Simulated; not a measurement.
**SnPHO3 (Cc): G0W0 levels on several kinds of atomic data**

Wanted: the error that frozen cores and pseudisation leave in GW for SnPHO3 (Cc).

Method: G0W0 on PBE, plane waves, several kinds of atomic data.

## Step 1: Set-up

The structure is monoclinic, space group Cc (No. 9). Conventional cell: a = 7.076 Å, b = 12.347 Å, c = 4.682 Å, α = 90.00°, β = 120.93°, γ = 90.00°. Nearest to Sn lie 3 O at 2.17 to 2.24 Å. Nearest to H lie 1 P at 1.41 Å. Nearest to P lie 1 H at 1.41 Å and 3 O at 1.54 to 1.55 Å. Nearest to O lie 1 P at 1.54 Å and 1 Sn at 2.24 Å. O has 1 P at 1.54 Å and 1 Sn at 2.17 Å nearest. Nearest to O lie 1 P at 1.55 Å and 1 Sn at 2.19 Å. Farther neighbours and most contacts between anions are not listed.

Structure file:

```cif
data_structure
_symmetry_space_group_name_H-M 'Cc'
_symmetry_Int_Tables_number 9
_cell_length_a 7.0757
_cell_length_b 12.3468
_cell_length_c 4.6819
_cell_angle_alpha 90.000
_cell_angle_beta 120.930
_cell_angle_gamma 90.000
_cell_volume 350.86
loop_
_atom_site_label
_atom_site_type_symbol
_atom_site_symmetry_multiplicity
_atom_site_Wyckoff_symbol
_atom_site_fract_x
_atom_site_fract_y
_atom_site_fract_z
_atom_site_occupancy
Sn1 Sn 4 a 0.10387 0.86149 0.05869 1
H1 H 4 a 0.64275 0.94471 0.10307 1
P1 P 4 a 0.49784 0.86354 0.89107 1
O1 O 4 a 0.31514 0.92218 0.58094 1
O2 O 4 a 0.64560 0.78876 0.82601 1
O3 O 4 a 0.40443 0.80330 0.08335 1
```

Geometry: measured cell, ions relaxed with PBE. The runs that relaxed it are not among those shown.

## Step 2: PAW set soft_1 data

Now the one-shot GW correction: screening in the RPA, then the self-energy of the levels asked for. This step takes PAW set soft_1 files.

This step: G0W0 on PBE, plane waves, PAW; PAW set soft_1.

Input file input.yaml:

```yaml
crystal:
  lattice:
    - [3.53785, -6.1734, 0.0]
    - [3.53785, 6.1734, 0.0]
    - [-2.4064519505, 0.0, 4.0161146174]
  atoms:
    - { symbol: Sn, position: [0.0346348397, 0.7576168482, 0.9413116492] }
    - { symbol: Sn, position: [0.7576168482, 0.0346348397, 0.4413116492] }
    - { symbol: H, position: [0.4125363365, 0.3019608886, 0.896928282] }
    - { symbol: H, position: [0.3019608886, 0.4125363365, 0.396928282] }
    - { symbol: P, position: [0.6386177545, 0.3656956079, 0.108934328] }
    - { symbol: P, position: [0.3656956079, 0.6386177545, 0.608934328] }
    - { symbol: O, position: [0.762687513, 0.6070401173, 0.4190579079] }
    - { symbol: O, position: [0.6070401173, 0.762687513, 0.9190579079] }
    - { symbol: O, position: [0.5656347291, 0.1431609431, 0.173991049] }
    - { symbol: O, position: [0.1431609431, 0.5656347291, 0.673991049] }
    - { symbol: O, position: [0.7922713772, 0.3988630448, 0.916646784] }
    - { symbol: O, position: [0.3988630448, 0.7922713772, 0.416646784] }
kpoints:
  mp_grid: { grid: [2, 2, 2] }
hamiltonian:
  xc: pbe
  pseudopotentials: { kind: paw, paw: { folder: soft_1 } }
scf:
  occupations: { method: fixed }
gw:
  n_empty_bands: 731
  ecut_chi: 150.0
  qp_bands: [v6, c3]
  qp_kpoints: [[0, 0, 0]]
  screening: { model: contour_deformation }
```

Command:

```sh
dft run input.yaml --threads 2 --pin off --max-ram 92160MiB --backend cuda --events-out ev --progress --plain --runs-dir out --devices 1 --max-vram 13GiB
```

Numbers of over 12 decimals in the logs are rounded to 6 here.

The program printed:

```text
GPUs: using 1 of 1 available (devices: 1).
Engine: dft, x86_64-unknown-linux-gnu
Pseudopotentials: kind: paw
Pseudopotential: Sn, paw, valence charge 14, recommended cutoff 420 eV (normal), soft_1/Sn.paw
Pseudopotential: H, paw, valence charge 1, recommended cutoff 420 eV (normal), soft_1/H.paw
Pseudopotential: P, paw, valence charge 5, recommended cutoff 420 eV (normal), soft_1/P.paw
Pseudopotential: O, paw, valence charge 6, recommended cutoff 420 eV (normal), soft_1/O.paw
Functional definition: PBE
  parameter kappa = 0.804
  parameter beta = 0.066725
  exchange = pbe_x(kappa = kappa, mu = beta*pi^2/3)
  correlation = pbe_c(beta = beta)
device memory: the entry about to start is reckoned to put 2.1 GiB on a device that reports 54.9 GiB free (of which the cap on the GPU budget leaves the run 13.0 GiB)
GPU FFT provider: cuFFT
GPU libraries: cuBLAS 13.8.2, cuFFT 12.4.0, cuSOLVER 12.3.4
Crystal: 12 atoms, lattice volume = 175.428 Å³
Basis set: ecut = 420 eV, 3423 PW (Γ)
Bands: 50, of which v1, the nominal top of the filled ones, is band 38 counted from 1 (37 counted from 0)
Symmetry: 2 space group operations
Space group: Cc (ITA 9), of the structure as read, at distance tolerance 5.6e-5 Å
k-points: 6 of 8
Non-local potential: Sn, projectors of the file, l = 0: 2, l = 1: 2, l = 2: 2, l = 3: 1
Non-local potential: H, projectors of the file, l = 0: 2, l = 1: 1
Non-local potential: P, projectors of the file, l = 0: 2, l = 1: 2, l = 2: 1
Non-local potential: O, projectors of the file, l = 0: 2, l = 1: 2, l = 2: 1
PAW form: soft (Blöchl's): semilocal exchange-correlation on the pseudo side does not see the compensation charge
PAW one-centre angular grid: Sn, 590 points (default); XC on 64 Gauss nodes
PAW one-centre angular grid: H, 110 points (default); XC on 64 Gauss nodes
PAW one-centre angular grid: P, 110 points (default); XC on 64 Gauss nodes
PAW one-centre angular grid: O, 110 points (default); XC on 64 Gauss nodes
Initial density: superposition of atomic densities (chi_scale 0.1, normalization cell, long waves kept (reshape's long-wave potential 0.29 eV rms))
Initial wavefunctions: pseudopotential atomic-orbital guess
GPU buffer pool allocated for 73728 grid points (all kernels)
GPU transforms: local potential and band sums: pruned to the plane-wave sphere, on 48×48×32
Functional: x = pbe(κ = 0.804, μ = 0.219515), c = pbe(β = 0.066725)
SCF iter   1: F=—  HF=-17002.347018 eV  |F-HF|=—  |Δ(HF+E_count)|=         —  Δρ=7.79e-2  dr2=9.51e0  ethr=3.10e-3  ⟨swp⟩=5.0  Hψ=1183  notcnv=0  defer=51
preconditioner: auto → Resta (q_TF=auto, 2.373 Å⁻¹)  ε∞=2.9  [insulator: Δε(μ)=3.884 eV  Ē_g=17.937 eV  n_scr=42 (ndim 8)  ℏωp=24.4 eV  f_vac=0.044  ε∞_Penn≈2.9]
SCF iter   2: F=—  HF=-16999.950136 eV  |F-HF|=—  |Δ(HF+E_count)|=    2.40e0  Δρ=3.60e-2  dr2=1.68e0  ethr=3.10e-3  ⟨swp⟩=3.0  Hψ=633  notcnv=0  defer=55
SCF iter   3: F=—  HF=-16999.610592 eV  |F-HF|=—  |Δ(HF+E_count)|=   3.40e-1  Δρ=1.45e-2  dr2=3.39e-1  ethr=2.21e-3  ⟨swp⟩=3.8  Hψ=518  notcnv=0  defer=60
SCF iter   4: F=—  HF=-16999.555950 eV  |F-HF|=—  |Δ(HF+E_count)|=   5.46e-2  Δρ=3.53e-3  dr2=1.79e-2  ethr=4.46e-4  ⟨swp⟩=2.3  Hψ=507  notcnv=0  defer=60
SCF iter   5: F=—  HF=-16999.562885 eV  |F-HF|=—  |Δ(HF+E_count)|=   6.93e-3  Δρ=1.07e-3  dr2=1.92e-3  ethr=2.35e-5  ⟨swp⟩=3.0  Hψ=431  notcnv=0  defer=60
SCF iter   6: F=—  HF=-16999.564585 eV  |F-HF|=—  |Δ(HF+E_count)|=   1.70e-3  Δρ=9.17e-4  dr2=1.28e-3  ethr=2.53e-6  ⟨swp⟩=3.0  Hψ=490  notcnv=0  defer=60
SCF iter   7: F=—  HF=-16999.564594 eV  |F-HF|=—  |Δ(HF+E_count)|=   9.20e-6  Δρ=1.68e-4  dr2=4.38e-5  ethr=1.68e-6  ⟨swp⟩=2.2  Hψ=410  notcnv=0  defer=60
SCF iter   8: F=—  HF=-16999.564671 eV  |F-HF|=—  |Δ(HF+E_count)|=   7.70e-5  Δρ=3.72e-5  dr2=2.70e-6  ethr=5.76e-8  ⟨swp⟩=2.7  Hψ=454  notcnv=0  defer=55
SCF iter   9: F=—  HF=-16999.564678 eV  |F-HF|=—  |Δ(HF+E_count)|=   6.81e-6  Δρ=1.94e-5  dr2=5.69e-7  ethr=3.55e-9  ⟨swp⟩=2.8  Hψ=521  notcnv=0  defer=58
SCF iter  10: F=—  HF=-16999.564678 eV  |F-HF|=—  |Δ(HF+E_count)|=   2.13e-7  Δρ=1.23e-5  dr2=2.09e-7  ethr=7.48e-10  ⟨swp⟩=2.5  Hψ=465  notcnv=0  defer=58
SCF iter  11: F=-16999.564678 eV  HF=-16999.564678 eV  |F-HF|=3.98e-9  |Δ(HF+E_count)|=   1.19e-8  Δρ=2.87e-6  dr2=1.43e-8  ethr=1.32e-10  ⟨swp⟩=15.2  Hψ=1538  notcnv=0
SCF 1 converged in 11 iterations: F = -16999.564678 eV  dr2 = 1.43e-8
[...]
device memory: the entry about to start is reckoned to put 2.6 GiB on a device that reports 54.7 GiB free (of which the cap on the GPU budget leaves the run 13.0 GiB)
NSCF: frozen V_eff on 6 k-points
[...]
device memory: the entry about to start is reckoned to put 4.4 GiB on a device that reports 54.6 GiB free (of which the cap on the GPU budget leaves the run 13.0 GiB)
NSCF: frozen V_eff on 6 k-points
G₀W₀ screening: q 1/6
[... further progress lines ...]
device memory: the entry about to start is reckoned to put 0.9 GiB on a device that reports 67.7 GiB free (of which the cap on the GPU budget leaves the run 13.0 GiB)
NSCF: frozen V_eff on 1 k-points
device memory: the entry about to start is reckoned to put 0.9 GiB on a device that reports 68.3 GiB free (of which the cap on the GPU budget leaves the run 13.0 GiB)
NSCF: frozen V_eff on 1 k-points
device memory: the entry about to start is reckoned to put 0.9 GiB on a device that reports 68.2 GiB free (of which the cap on the GPU budget leaves the run 13.0 GiB)
NSCF: frozen V_eff on 1 k-points
device memory: the entry about to start is reckoned to put 0.8 GiB on a device that reports 68.3 GiB free (of which the cap on the GPU budget leaves the run 13.0 GiB)
NSCF: frozen V_eff on 1 k-points
SCF converged after 11 iterations
Free energy (F): -16999.564678 eV
Harris-Foulkes:  -16999.564678 eV  (|F-HF|=3.98e-9)
Internal energy: -16999.564678 eV  (E = F + TS)
E sigma→0 (E₀):  -16999.564678 eV
Fermi energy:    4.551416 eV
--- Per-component energies (eV) ---
  E_band       = -466.059998
  E_kinetic    = 1532.908884
  E_local      = -6093.896432  (includes V_loc(G=0)·N_el)
  E_nonlocal   = 665.678630
  E_hartree    = 2604.439002
  E_xc         = -848.730663
  E_vxc        = -857.811860  (∫ρ·V_xc dr)
  E_paw        = -10831.574009  (= ΣΔE_a)
  E_vpaw       = -921.822988  (= ΣTr[D̂ρ^β])
  E_aug_tail   = 0.003085  (compensation charges beyond the density's cutoff)
  E_ewald      = -4028.393175
  E_smearing   = -0.000000  (= −TS)
  E_closure    = -0.000000  (closes the sum)
  Σ components = -16999.564678   (vs F -16999.564678, Δ=0.00e0)
--- Band table (eV; the first three rows and the last of 6) ---
  k-point 0: bands = [... 34 lower, 2.7991, 2.8939, 3.7151, 4.5514, 8.3249, 9.5657, 9.6379, 9.8448, ... 8 higher]
  k-point 1: bands = [... 34 lower, 3.1625, 3.1625, 3.7261, 3.7261, 8.1472, 8.1472, 10.0586, 10.0586, ... 8 higher]
  k-point 2: bands = [... 34 lower, 2.7522, 2.9131, 3.6609, 4.2986, 8.8695, 9.1175, 9.5121, 10.1033, ... 8 higher]
  k-point 5: bands = [... 34 lower, 3.1704, 3.1704, 3.7720, 3.7720, 8.2019, 8.2019, 9.5551, 9.5551, ... 8 higher]
--- G₀W₀: contour deformation, 6 samples at zero and on the imaginary axis and 1 off it, 8 q-points, 731 empty bands' worth ---
  eigenvalues of the whole cell's RPA ε∞ on this k-mesh (on a slab, of 1 + 4πα/V) = 3.2633, 3.3997, 3.4348; static W/v taken at q = 0 is 0.297351
  bands read: the sum over 769 bands ends inside a degenerate multiplet in 2 slots, whose members it reads at an even weight; the widest, k=1: bands 769 to 770 (counted from 1) at 1/2 each
    ik  band        ε_KS         Σx   Σc(E_QP)       V_xc       Z   E_QP_lin       E_QP  E_QP is
     0    33      2.5260   -24.5781     4.3550   -19.0074  0.7510     1.2825     1.3103  root
     0    34      2.5301   -25.0758     4.5043   -19.3365  0.7502     1.2671     1.2952  root
     0    35      2.7991   -24.5162     4.1176   -19.1773  0.7571     1.5526     1.5779  root
     0    36      2.8939   -25.5286     4.5807   -19.7846  0.7479     1.7063     1.7307  root
     0    37      3.7151   -21.9332     2.8547   -17.8616  0.7754     2.4771     2.4983  root
     0    38      4.5514   -20.5604     1.8960   -17.5612  0.7877     3.4341     3.4482  root
     0    39      8.3249    -7.6587    -3.6439   -11.9592  0.8194     8.9861     8.9815  root
     0    40      9.5657    -9.3874    -3.7777   -13.9845  0.8040    10.3935    10.3851  root
     0    41      9.6379    -6.9568    -4.0104   -11.6804  0.8124    10.3578    10.3511  root
```

The job ended after 12 s (1 × NVIDIA H100 80GB HBM3 (shared by 6 runs) with 2 threads of AMD EPYC 7R13 (Zen 3), shared host; peak memory 1.6 GiB; 17 s of CPU time).

Reading the cycles: dr2 is the Hartree energy of the density residual (eV), the measure of convergence; HF is the Harris–Foulkes estimate of the energy, which meets the free energy F at convergence.

This step gave:

```yaml
bands_summed: 769
rpa_eps_infinity_on_this_mesh_eigenvalues: 3.263, 3.400, 3.435
plane_waves_in_the_screening_matrix: 727
q_points_in_the_mesh: 8
least_direct_g0w0_gap_on_the_computed_points: 5.533 eV
```

## Step 3: Hard PAW data

This step: G0W0 on PBE, plane waves, PAW.

input.yaml, as its differences from that of step 2:

```diff
@@ -22,3 +22,3 @@
   xc: pbe
-  pseudopotentials: { kind: paw, paw: { folder: soft_1 } }
+  pseudopotentials: { kind: paw, source: dft }
 scf:
```

The program printed:

```text
GPUs: using 1 of 1 available (devices: 1).
[...]
GPU FFT provider: cuFFT
GPU libraries: cuBLAS 13.8.2, cuFFT 12.4.0, cuSOLVER 12.3.4
Crystal: 12 atoms, lattice volume = 175.428 Å³
Basis set: ecut = 930 eV, 11341 PW (Γ)
Bands: 58, of which v1, the nominal top of the filled ones, is band 46 counted from 1 (45 counted from 0)
[... 1 set-up line left out ...]
[...]
k-points: 6 of 8
[...]
GPU buffer pool allocated for 345600 grid points (all kernels)
[...]
SCF iter   1: F=—  HF=-24406.558722 eV  |F-HF|=—  |Δ(HF+E_count)|=         —  Δρ=9.06e-2  dr2=1.37e1  ethr=3.10e-3  ⟨swp⟩=5.0  Hψ=1291  notcnv=0  defer=56
[...]
SCF iter  10: F=-24401.549261 eV  HF=-24401.549261 eV  |F-HF|=1.35e-8  |Δ(HF+E_count)|=   4.93e-7  Δρ=7.70e-6  dr2=8.79e-8  ethr=1.09e-10  ⟨swp⟩=14.0  Hψ=1779  notcnv=0
SCF 1 converged in 10 iterations: F = -24401.549261 eV  dr2 = 8.79e-8
[...]
NSCF: frozen V_eff on 6 k-points
[...]
G₀W₀ screening: q 1/6
[... further progress lines ...]
[...]
SCF converged after 10 iterations
Free energy (F): -24401.549261 eV
[...]
Internal energy: -24401.549261 eV  (E = F + TS)
E sigma→0 (E₀):  -24401.549261 eV
Fermi energy:    5.190035 eV
[...]
--- Band table (eV; the first three rows and the last of 6) ---
  k-point 0: bands = [... 42 lower, 3.4350, 3.5325, 4.3518, 5.1900, 8.9630, 10.2032, 10.2750, 10.4825, ... 8 higher]
  k-point 1: bands = [... 42 lower, 3.8017, 3.8017, 4.3644, 4.3644, 8.7846, 8.7846, 10.6969, 10.6969, ... 8 higher]
  k-point 2: bands = [... 42 lower, 3.3887, 3.5517, 4.2979, 4.9368, 9.5078, 9.7551, 10.1507, 10.7392, ... 8 higher]
  k-point 5: bands = [... 42 lower, 3.8093, 3.8093, 4.4105, 4.4105, 8.8403, 8.8403, 10.1914, 10.1914, ... 8 higher]
[...]
0    41      3.1630   -24.5745     4.3275   -19.0027  0.7508     1.8893     1.9188  root
     0    42      3.1661   -25.0725     4.4750   -19.3332  0.7499     1.8720     1.9017  root
     0    43      3.4350   -24.5120     4.0879   -19.1755  0.7569     2.1596     2.1864  root
     0    44      3.5325   -25.5207     4.5475   -19.7755  0.7477     2.3086     2.3348  root
     0    45      4.3518   -21.9314     2.8387   -17.8618  0.7751     3.0991     3.1210  root
     0    46      5.1900   -20.5532     1.8875   -17.5556  0.7873     4.0656     4.0799  root
     0    47      8.9630    -7.6569    -3.6411   -11.9574  0.8192     9.6271     9.6224  root
     0    48     10.2032    -9.3725    -3.7814   -13.9714  0.8038    11.0290    11.0206  root
     0    49     10.2750    -6.9435    -4.0062   -11.6675  0.8123    10.9996    10.9928  root
```

Wall time 28 s (1 × NVIDIA H100 80GB HBM3 (shared by 6 runs) with 2 threads); peak memory 2.6 GiB.

This step gave:

* bands summed: 777
* RPA ε∞ on this mesh (eigenvalues): 3.263, 3.400, 3.435
* plane waves in the screening matrix: 727
* q-points in the mesh: 8
* least direct G0W0 gap on the computed points: 5.542 eV

## Step 4: Norm-conserving data

This step: G0W0 on PBE, plane waves, norm-conserving pseudopotentials.

input.yaml, as its differences from that of step 3:

```diff
@@ -22,3 +22,3 @@
   xc: pbe
-  pseudopotentials: { kind: paw, source: dft }
+  pseudopotentials: { kind: nc }
 scf:
```

The program printed:

```text
GPUs: using 1 of 1 available (devices: 1).
[...]
GPU FFT provider: cuFFT
GPU libraries: cuBLAS 13.8.2, cuFFT 12.4.0, cuSOLVER 12.3.4
Crystal: 12 atoms, lattice volume = 175.428 Å³
Basis set: ecut = 1240 eV, 17439 PW (Γ)
Bands: 50, of which v1, the nominal top of the filled ones, is band 38 counted from 1 (37 counted from 0)
[... 1 set-up line left out ...]
[...]
k-points: 6 of 8
[...]
0    36      2.9357   -25.5288     4.5535   -19.7765  0.7478     1.7109     1.7369  root
     0    37      3.7541   -21.9484     2.8416   -17.8729  0.7753     2.4984     2.5203  root
     0    38      4.5881   -20.5738     1.8920   -17.5673  0.7875     3.4592     3.4737  root
     0    39      8.3674    -7.6574    -3.6437   -11.9616  0.8194     9.0327     9.0279  root
     0    40      9.6118    -9.3764    -3.7839   -13.9823  0.8040    10.4423    10.4338  root
     0    41      9.6793    -6.9416    -4.0083   -11.6702  0.8125    10.4064    10.3996  root
[key lines of the parts left out:]
SCF converged after 11 iterations
Free energy (F): -7613.106769 eV
Fermi energy:    4.588139 eV
```

Elapsed: 27 s, on 1 × NVIDIA H100 80GB HBM3 (shared by 6 runs) with 2 threads; peak memory 3.3 GiB.

Numbers from this step:

* bands summed: 769
* RPA ε∞ on this mesh (eigenvalues): 3.260, 3.395, 3.432
* plane waves in the screening matrix: 727
* least direct G0W0 gap on the computed points: 5.554 eV

## Step 5: All-electron data

This step: G0W0 on PBE, plane waves, all-electron datasets made for the crystal.

input.yaml, as its differences from that of step 4:

```diff
@@ -22,3 +22,3 @@
   xc: pbe
-  pseudopotentials: { kind: nc }
+  pseudopotentials: { kind: all_electron }
 scf:
```

The program printed:

```text
GPUs: using 1 of 1 available (devices: 1).
[...]
GPU FFT provider: cuFFT
GPU libraries: cuBLAS 13.8.2, cuFFT 12.4.0, cuSOLVER 12.3.4
Crystal: 12 atoms, lattice volume = 175.428 Å³
Basis set: ecut = 2805 eV, 59181 PW (Γ), exchange–correlation on 250×250×162 points (8 copies of the dense FFT grid, shifted against one another)
Bands: 108, of which v1, the nominal top of the filled ones, is band 90 counted from 1 (89 counted from 0)
[...]
0    88      5.4514   -25.5203     4.5472   -19.7740  0.7481     4.2261     4.2523  root
     0    89      6.2697   -21.9385     2.8388   -17.8667  0.7754     5.0147     5.0368  root
     0    90      7.1079   -20.5587     1.8864   -17.5618  0.7875     5.9830     5.9974  root
     0    91     10.8806    -7.6539    -3.6549   -11.9594  0.8195    11.5358    11.5311  root
     0    92     12.1203    -9.3711    -3.7859   -13.9751  0.8040    12.9467    12.9383  root
     0    93     12.1919    -6.9405    -4.0163   -11.6707  0.8125    12.9125    12.9058  root
[key lines of the parts left out:]
SCF converged after 12 iterations
Free energy (F): -367122.085606 eV
Fermi energy:    7.107920 eV
```

It took 86 s on 1 × NVIDIA H100 80GB HBM3 (shared by 6 runs) with 2 threads; peak memory 9.7 GiB; 2.1 min of CPU time.

Numbers from this step:

| Quantity | Value |
| --- | --- |
| bands summed | 821 |
| RPA ε∞ on this mesh (eigenvalues) | 3.266, 3.403, 3.440 |
| plane waves in the screening matrix | 727 |
| least direct G0W0 gap on the computed points | 5.534 eV |

## Step 6: The levels at Γ

PBE levels at Γ, in eV from the top filled level at Γ, which need not be the valence top:

```csv
band,PAW set soft_1,hard PAW,norm-conserving,all-electron
v6,-2.025,-2.027,-2.022,-2.026
v5,-2.021,-2.024,-2.019,-2.023
v4,-1.752,-1.755,-1.751,-1.754
v3,-1.658,-1.658,-1.652,-1.657
v2,-0.836,-0.838,-0.834,-0.838
v1,0.000,0.000,0.000,0.000
c1,3.773,3.773,3.779,3.773
c2,5.014,5.013,5.024,5.012
c3,5.087,5.085,5.091,5.084
```

G0W0 levels at Γ, in eV from the top filled level at Γ, which need not be the valence top:

```csv
band,PAW set soft_1,hard PAW,norm-conserving,all-electron
v6,-2.138,-2.161,-2.155,-2.161
v5,-2.153,-2.178,-2.173,-2.181
v4,-1.870,-1.894,-1.888,-1.896
v3,-1.718,-1.745,-1.737,-1.745
v2,-0.950,-0.959,-0.953,-0.961
v1,0.000,0.000,0.000,0.000
c1,5.533,5.543,5.554,5.534
c2,6.937,6.941,6.960,6.941
c3,6.903,6.913,6.926,6.908
```

Times are wall times on 1 × NVIDIA H100 80GB HBM3 (shared by 6 runs) with 2 threads of AMD EPYC 7R13 (Zen 3), shared host, good to a factor of about two.

```csv
data,cutoff (eV),plane waves,electrons,time,host memory (GiB)
PAW set soft_1,420,3423,76.0,12 s,1.6
hard PAW,930,11341,92.0,28 s,2.6
norm-conserving,1240,17439,76.0,27 s,3.3
all-electron,2805,59181,180.0,86 s,9.7
```

## Step 7: Results

```
PAW set soft_1  : direct gap at Γ 5.53 eV (start 3.77 eV)
hard PAW        : direct gap at Γ 5.54 eV (start 3.77 eV)
norm-conserving : direct gap at Γ 5.55 eV (start 3.78 eV)
all-electron    : direct gap at Γ 5.53 eV (start 3.77 eV)
settings        : 2×2×2 mesh, 731 empty bands, screening to 150 eV
```

**Reading.** Against the all-electron run, the direct G0W0 gap at Γ differs by −0.0004 eV (PAW set soft_1), +0.01 eV (hard PAW) and +0.02 eV (norm-conserving), and the starting gap by +0.001, +0.0003 and +0.01 eV. The largest difference in any level is +0.03 eV, for v5 on PAW set soft_1 data. All runs share mesh, empty bands and screening cutoff, which are modest; harder data converge more slowly in bands, so part of the differences is basis error. The many-body steps are scalar-relativistic: spin-orbit coupling is not in them.

[Paths, hosts, dates, memory and timing lines, banners, echoed tables and standing remarks are left out of the program output.]

[Logs are printed without paths, hosts, clocks, repeated set-up lines and the standing remarks that a program may print on its own settings, such as how far it seeks lower states.]

[Runs of the session that timed out or met a known fault of the program may be left out.]

[Cells called generated may have been cut or substituted from an entry of the Crystallography Open Database or the Materials Project.]

[Hosts, paths, dates, database ids (printed as entryN), source tags and the programs' standing remarks are cut or masked in the printed files.]
